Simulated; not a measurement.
**CmPt2: valence-band photoemission**

Aim: the valence spectrum of CmPt2 from He I to hard X-rays, and which orbitals make each feature.

Program: an electronic-structure code. Level of theory: DFT, PBE, plane-wave PAW, default files, scalar-relativistic, in the first sound run; inputs show where later runs differ. Results are calculated unless marked as measured.

This is a report of a sequence of runs, with most program output left out.

In doubt: warnings of the run leave room for a lower electronic state, so energies may not be the lowest and differences between runs may mislead; an open 5f shell, unless half filled, can sit in one of many states, so energies may not be the lowest and differences between runs may mislead.

### Step 1. The structure

The structure is cubic, space group Fd-3m (No. 227). The conventional cell has a = 7.625 Å, b = 7.625 Å, c = 7.625 Å, α = 90.00°, β = 90.00°, γ = 90.00°. Cm has 12 Pt at 3.16 Å and 4 Cm at 3.30 Å nearest. Nearest to Pt lie 6 Pt at 2.70 Å and 6 Cm at 3.16 Å. Farther neighbours are not listed.

As a file:

```cif
data_structure
_symmetry_space_group_name_H-M 'Fd-3m:1'
_symmetry_Int_Tables_number 227
_cell_length_a 7.6250
_cell_length_b 7.6250
_cell_length_c 7.6250
_cell_angle_alpha 90.000
_cell_angle_beta 90.000
_cell_angle_gamma 90.000
_cell_volume 443.32
loop_
_atom_site_label
_atom_site_type_symbol
_atom_site_symmetry_multiplicity
_atom_site_Wyckoff_symbol
_atom_site_fract_x
_atom_site_fract_y
_atom_site_fract_z
_atom_site_occupancy
Cm1 Cm 8 a 0.25000 0.25000 0.25000 1
Pt1 Pt 16 d 0.37500 0.62500 0.37500 1
```

### Step 2. The base run

The base run gives the projected DOS, from which the spectra are built. The DOS is taken on a denser mesh than the density.

input.yaml reads:

```yaml
crystal:
  lattice:
    - [0.0, 3.8125, 3.8125]
    - [3.8125, 0.0, 3.8125]
    - [3.8125, 3.8125, 0.0]
  atoms:
    - { symbol: Cm, position: [0.75, 0.75, 0.75], spin: 7.0 }
    - { symbol: Cm, position: [0.5, 0.5, 0.5], spin: 7.0 }
    - { symbol: Pt, position: [0.125, 0.625, 0.125] }
    - { symbol: Pt, position: [0.125, 0.125, 0.625] }
    - { symbol: Pt, position: [0.625, 0.125, 0.125] }
    - { symbol: Pt, position: [0.125, 0.125, 0.125] }
magnetization:
  spin_polarized: true
kpoints:
  mp_grid: { grid: [8, 8, 8] }
  band_path:
    path:
      - [[0.0, 0.0, 0.0], [0.5, 0.0, 0.5], [0.625, 0.25, 0.625]]
      - [[0.375, 0.375, 0.75], [0.0, 0.0, 0.0], [0.5, 0.5, 0.5], [0.5, 0.25, 0.75], [0.5, 0.0, 0.5]]
    npoints: 15
scf:
  occupations: { method: fermi_dirac, width: 0.05 }
  n_extra_bands: 16
hamiltonian:
  xc: pbe
  pseudopotentials: { kind: paw }
output:
  forces: true
  stress: true
  dos:
    projected: true
    de: 0.05
    e_range: [-28, 12]
    nscf_kmesh: { grid: [14, 14, 14] }
  fatbands: true
```

The run is started by

```sh
$ dft run input.yaml --threads 4 --pin off --max-ram 12288MiB --backend cpu --events-out ev --progress --plain --runs-dir out
```

Elapsed: 22 s, on 4 threads of Intel Xeon Platinum 8559C (Emerald Rapids), shared host; peak memory 1 GiB; 80 s of CPU time.

Numbers from this step:

| Quantity | Value |
| --- | --- |
| free energy | -82486.6548 eV |
| energy at zero smearing | -82486.6438 eV |
| smearing term TS | 0.02203 eV |
| Fermi energy | 21.52 eV |
| magnetization | 13.93 μB |
| absolute magnetization | 13.96 μB |
| site moments | 6.705, 6.705, 0.02703, 0.02703, 0.02703, 0.02703 μB |
| symmetry operations | 48 |
| pressure | 8.463 GPa |
| zero of energy | Fermi level |
| share of occupied states in no projected shell | 0.0079 of the occupied states in the window |
| DOS at the Fermi level | 2.384 states/eV/cell |

The electronic bands at the labelled points (eV, zero at the Fermi level; # counts the bands kept):

```
          point  up #35  up #36  up #37  up #38  down #21  down #22  down #23  down #24
              Γ   -0.17   -0.17   -0.17    0.48     -0.01      0.26      0.26      0.26
0.47 of the way   -1.03   -0.96   -0.92   -0.07     -1.14     -1.14     -0.64      0.17
              X   -1.70   -1.70   -0.27   -0.27     -1.78     -1.78     -0.13     -0.13
0.47 of the way   -1.73   -1.56   -0.29   -0.12     -1.75     -1.57     -0.17     -0.03
              U   -1.54   -1.23   -0.43    0.32     -1.66     -1.27     -0.35      0.21
      jump to K   -1.54   -1.23   -0.43    0.32     -1.66     -1.27     -0.35      0.21
0.53 of the way   -1.02   -0.94   -0.39    0.54     -1.02     -0.80     -0.41      0.20
              Γ   -0.17   -0.17   -0.17    0.48     -0.01      0.26      0.26      0.26
0.47 of the way   -1.34   -0.24    0.20    0.20     -1.26     -0.28      0.04      0.04
              L   -1.50    0.48    0.57    0.57     -1.62     -0.34      0.16      0.16
0.47 of the way   -1.50   -0.55   -0.13    0.77     -1.60     -0.64     -0.38      0.24
              W   -1.19   -1.19   -0.15   -0.15     -1.35     -1.35     -0.13     -0.13
0.53 of the way   -1.51   -1.51   -0.18   -0.18     -1.57     -1.57     -0.10     -0.10
              X   -1.70   -1.70   -0.27   -0.27     -1.78     -1.78     -0.13     -0.13
```

Of the projections kept (Cm s, Cm d, Cm f, Pt s, Pt d, not projected), the largest for each band there; the rest of the weight can lie on other orbitals:

```
point     up #35     up #36     up #37     up #38            down #21   down #22   down #23   down #24
    Γ  Cm d 0.82  Cm d 0.82  Cm d 0.82  Pt d 1.00  not projected 0.47  Cm d 0.68  Cm d 0.68  Cm d 0.68
    X  Pt d 0.84  Pt d 0.84  Cm d 0.36  Cm d 0.36           Pt d 0.98  Pt d 0.98  Cm d 0.34  Cm d 0.34
    U  Pt d 0.92  Pt d 0.95  Pt d 0.69  Cm d 0.32           Pt d 0.97  Pt d 0.95  Pt d 0.59  Cm f 0.41
    K  Pt d 0.92  Pt d 0.95  Pt d 0.69  Cm d 0.32           Pt d 0.97  Pt d 0.95  Pt d 0.59  Cm f 0.41
    Γ  Cm d 0.82  Cm d 0.82  Cm d 0.82  Pt d 1.00  not projected 0.47  Cm d 0.68  Cm d 0.68  Cm d 0.68
    L  Pt d 0.89  Pt d 1.00  Cm d 0.81  Cm d 0.81           Pt d 0.99  Cm f 0.46  Cm f 0.59  Cm f 0.59
```

The DOS has structure finer than the step of the table below, so its rows give means over 1 eV, whole bins alone (the curve runs from -23.7 to 4.17 eV). Peaks (eV: height): total -2.7: 33.5, -2.5: 20.5, 1.0: 22.8, 1.3: 27.9; Pt 5d -4.5: 9.47, -4.3: 9.08, -2.2: 10.8, -1.9: 10.6; Cm 5f -2.7: 24.8, 0.7: 15.7, 1.0: 19.1, 1.3: 23.0; Cm 6d 0.3: 1.26, 1.3: 2.60, 2.0: 3.86, 2.8: 3.68; Pt 6s -7.6: 0.706, -6.0: 1.07, -2.5: 0.546, 2.8: 0.616.

* holds the states left over by the projection beside any projected weight of its own, shared among the starred shells. Table of DOS by E, zero at the Fermi level; means over each step; 7 of 9 lines; values in states/eV/cell:

```
E (eV)  total   Pt 5d    Cm 5f    Cm 6d    Pt 6s    Cm 7s   Pt 6p*
   -23      0       0        0        0        0        0        0
   -22   3.95  0.0337  0.00193   0.0499   0.0505   0.0252  0.00125
   -21   2.05  0.0119   5.8e-4   0.0277  0.00229  0.00163   4.4e-4
   -20   1.89  0.0261   7.1e-4   0.0336   0.0484  0.00177   6.6e-4
   -19   4.11  0.0380  0.00223   0.0627   0.0254   0.0339  0.00142
   -18      0       0        0        0        0        0        0
   -17      0       0        0        0        0        0        0
   -16      0       0        0        0        0        0        0
   -15      0       0        0        0        0        0        0
   -14      0       0        0        0        0        0        0
   -13      0       0        0        0        0        0        0
   -12      0       0        0        0        0        0        0
   -11      0       0        0        0        0        0        0
   -10      0       0        0        0        0        0        0
    -9  0.191  0.0364   3.0e-4  0.00153    0.112   0.0384   7.2e-4
    -8  0.850   0.266  0.00107   0.0379    0.446   0.0742  0.00673
    -7   1.13   0.477  0.00143    0.113    0.462   0.0421   0.0107
    -6   5.17    3.44   0.0714    0.589    0.734    0.281   0.0261
    -5   8.61    6.98    0.222    0.590    0.387    0.308   0.0413
    -4   9.62    7.13    0.874    0.868    0.438    0.121   0.0754
    -3   18.4    6.09     10.9    0.786    0.364    0.132    0.101
    -2   10.4    7.43     2.03    0.515    0.250   0.0466   0.0763
    -1   3.61    2.52    0.206    0.506   0.0942    0.131   0.0987
     0   3.59    1.28    0.664    0.850    0.112    0.418    0.166
     1   15.4    1.40     11.8     1.73    0.109    0.128    0.141
     2   5.47    1.25    0.793     2.69    0.343   0.0826    0.191
     3   3.47   0.566    0.243     1.95    0.322   0.0569    0.200
```

This run's widths, added to any smearing of the DOS itself: Gaussian 0.45 eV, Lorentzian 0.1 eV plus 0.03 an eV of depth. Table of intensity by binding energy, zero at the Fermi level; values in % of the maximum within 13 eV:

```
binding energy (eV)  21.2 eV  40.8 eV  1486.7 eV  9251.7 eV
                 -1     1.12    0.833      0.469      0.836
                  0     14.4     8.44       4.11       8.56
                  1     33.0     22.4       9.64       20.5
                  2     93.1     72.8       37.8       65.1
                  3     95.9     92.7       87.9       91.8
                  4     87.3     63.1       28.2       57.2
                  5     83.4     60.1       23.1       53.6
                  6     44.9     30.1       11.7       29.9
                  7     9.94     6.46       2.68       7.96
                  8     4.52     3.05       1.37       4.69
                  9     1.35    0.976      0.479       1.66
                 10    0.569    0.447      0.222      0.702
                 11    0.375    0.320      0.163      0.596
                 12        -    0.259      0.135      0.602
                 13        -    0.232      0.124      0.680
                 14        -    0.230      0.126      0.848
                 15        -    0.259      0.144       1.17
                 16        -    0.347      0.197       1.87
                 17        -    0.619      0.356       3.79
                 18        -     2.30       1.34       15.3
                 19        -     8.44       4.92       57.0
                 20        -     4.77       2.78       32.0
                 21        -     5.11       2.98       34.7
                 22        -     8.72       5.09       59.2
                 23        -     1.85       1.08       12.4
```

Maxima picked by a test of local sharpness, so broad peaks and shoulders can be missing; peaks within 0.45 eV of a curve's cut are left out. Valence peaks, by row:

```
photon energy (eV)  binding energy (eV)  height (% of the maximum within 13 eV)  main shell  its share (%)
              21.2                  4.5                                   90.65       Pt 5d          88.63
              21.2                 2.75                                     100       Pt 5d          66.85
              21.2                  0.5                                   38.66       Pt 5d          69.39
              40.8                 21.7                                   9.079       Cm 6p           96.5
              40.8                  4.5                                   65.35       Pt 5d          94.64
              40.8                  2.8                                     100       Pt 5d          51.16
              40.8                 0.55                                   24.06       Pt 5d          86.49
              1487                 21.7                                   5.301       Cm 6p          97.33
              1487                  2.8                                     100       Cm 5f          81.13
              1487                  0.5                                   10.88       Pt 5d          67.24
              9252                 21.7                                   61.83       Cm 6p          99.21
              9252                19.35                                   57.55       Cm 6p          98.83
              9252                 4.45                                   58.03       Pt 5d           87.8
              9252                  2.8                                     100       Cm 5f          53.07
              9252                  0.5                                   23.56       Pt 5d          72.51
```

Shapes are the site's partial DOS without matrix elements, which overweights lines from ligand s bands. The intensity, Pt L-beta5 by emission energy less the core level's binding energy, zero at the Fermi level; read off at these points:

```
emission energy less the core level's binding energy (eV)  intensity, Pt L-beta5 (% of the unpolarised maximum)
                                                    -23.0                                                  2.70
                                                    -22.0                                                  3.03
                                                    -21.0                                                  3.39
                                                    -20.0                                                  3.79
                                                    -19.0                                                  4.24
                                                    -18.0                                                  4.76
                                                    -17.0                                                  5.40
                                                    -16.0                                                  6.23
                                                    -15.0                                                  7.31
                                                    -14.0                                                  8.73
                                                    -13.0                                                  10.6
                                                    -12.0                                                  13.3
                                                    -11.0                                                  16.9
                                                    -10.0                                                  22.3
                                                     -9.0                                                  30.0
                                                     -8.0                                                  41.2
                                                     -7.0                                                  56.4
                                                     -6.0                                                  74.1
                                                     -5.0                                                  90.0
                                                     -4.0                                                  99.0
                                                     -3.5                                                 100.0
                                                     -3.0                                                  98.7
                                                     -2.0                                                  89.4
                                                     -1.0                                                  73.4
                                                      0.0                                                  55.5
                                                      1.0                                                  40.2
```

The broadened DOS, unweighted empty DOS by E, zero at the Fermi level; read off at these points:

E (eV), broadened DOS, unweighted empty DOS (states/eV/cell) and a bar:
```
    -0.93        0.0 
    -0.72        0.0 
    -0.53        0.0 
    -0.33        0.2 
    -0.03        1.6 ###
     0.17        3.1 #####
     0.38        4.8 ########
     0.57        9.0 ###############
     0.78       14.5 ########################
     0.97       17.8 ##############################
     1.07       18.0 ##############################
     1.18       17.2 #############################
     1.48       10.0 #################
     1.68        6.6 ###########
     1.88        6.0 ##########
     2.08        5.8 ##########
     2.27        5.2 #########
     2.48        4.7 ########
     2.67        4.7 ########
     2.98        3.9 ######
     3.17        2.7 ####
     3.38        1.8 ###
     3.58        1.6 ###
```

The spectra weight each projected shell by its atomic cross section (Dirac–Hartree–Slater) and angular factor, for linear light with the analyser at 30° from the polarisation. Broadening, on top of any smearing of the DOS itself: a Gaussian of 0.45 eV and a Lorentzian of 0.1 eV plus 0.03 times the binding energy (full widths), Fermi edge at 77 K. Curves are cut 10 eV under the photon energy, above any shell that the free atom's threshold puts out of reach, or at the lower edge of the window: 11.2 eV at 21.2 eV, 23.8 eV at 40.8 eV, 23.8 eV at 1486.7 eV and 23.8 eV at 9251.7 eV. A star in tables and legends marks shells that hold the states left over by the projection (0.8 % of the filled ones), a stand-in for orbitals that the files don't project on. Dipole terms alone, which is rough above 3 keV; no background, satellites or final-state effects.

Share of each shell in the spectrum's area (%), by photon energy:

```
shell  21.2 eV  40.8 eV  1486.7 eV  9251.7 eV
Cm 6p      0.0      8.3        8.6       40.0
Cm 6d     11.8      2.3        1.5        2.7
Cm 5f      5.8     14.0       42.2       10.9
Pt 6s      0.2      0.0        0.7        2.6
Pt 5d     81.7     75.4       46.9       43.1
```

Cross sections used, in Mb an electron:

```
shell  21.2 eV  40.8 eV  1486.7 eV  9251.7 eV
Cm 6p        -     0.66     0.0013     5.3e-5
Cm 6d      3.0     0.59     5.7e-4     1.0e-5
Cm 5f     0.31      1.4     0.0053     1.5e-5
Pt 6s    0.067    0.012     2.6e-4     1.1e-5
Pt 5d      3.6      3.1     0.0022     2.2e-5
```

At this lattice the functional leaves a pressure of 8.5 GPa, which widens the bands against the functional's own equilibrium. At the Fermi level the DOS is 2.38 states/eV a cell, and on the broadened curves Pt 5d holds 33 % of the total there.

(Part 1 of 3 ends here.)

[Logs are printed without paths, hosts, clocks, repeated set-up lines and the standing remarks that a program may print on its own settings, such as how far it seeks lower states.]

[Hosts, paths, dates, database ids (printed as entryN), source tags and the programs' standing remarks are cut or masked in the printed files.]

[Maps of the electrostatic potential energy from the program leave out the sawtooth potential of an applied field or a dipole correction, so their vacuum need not be flat; work functions include it.]

[Peak lists hold at most the 14 tallest peaks of each spectrum; further lines can be left out.]
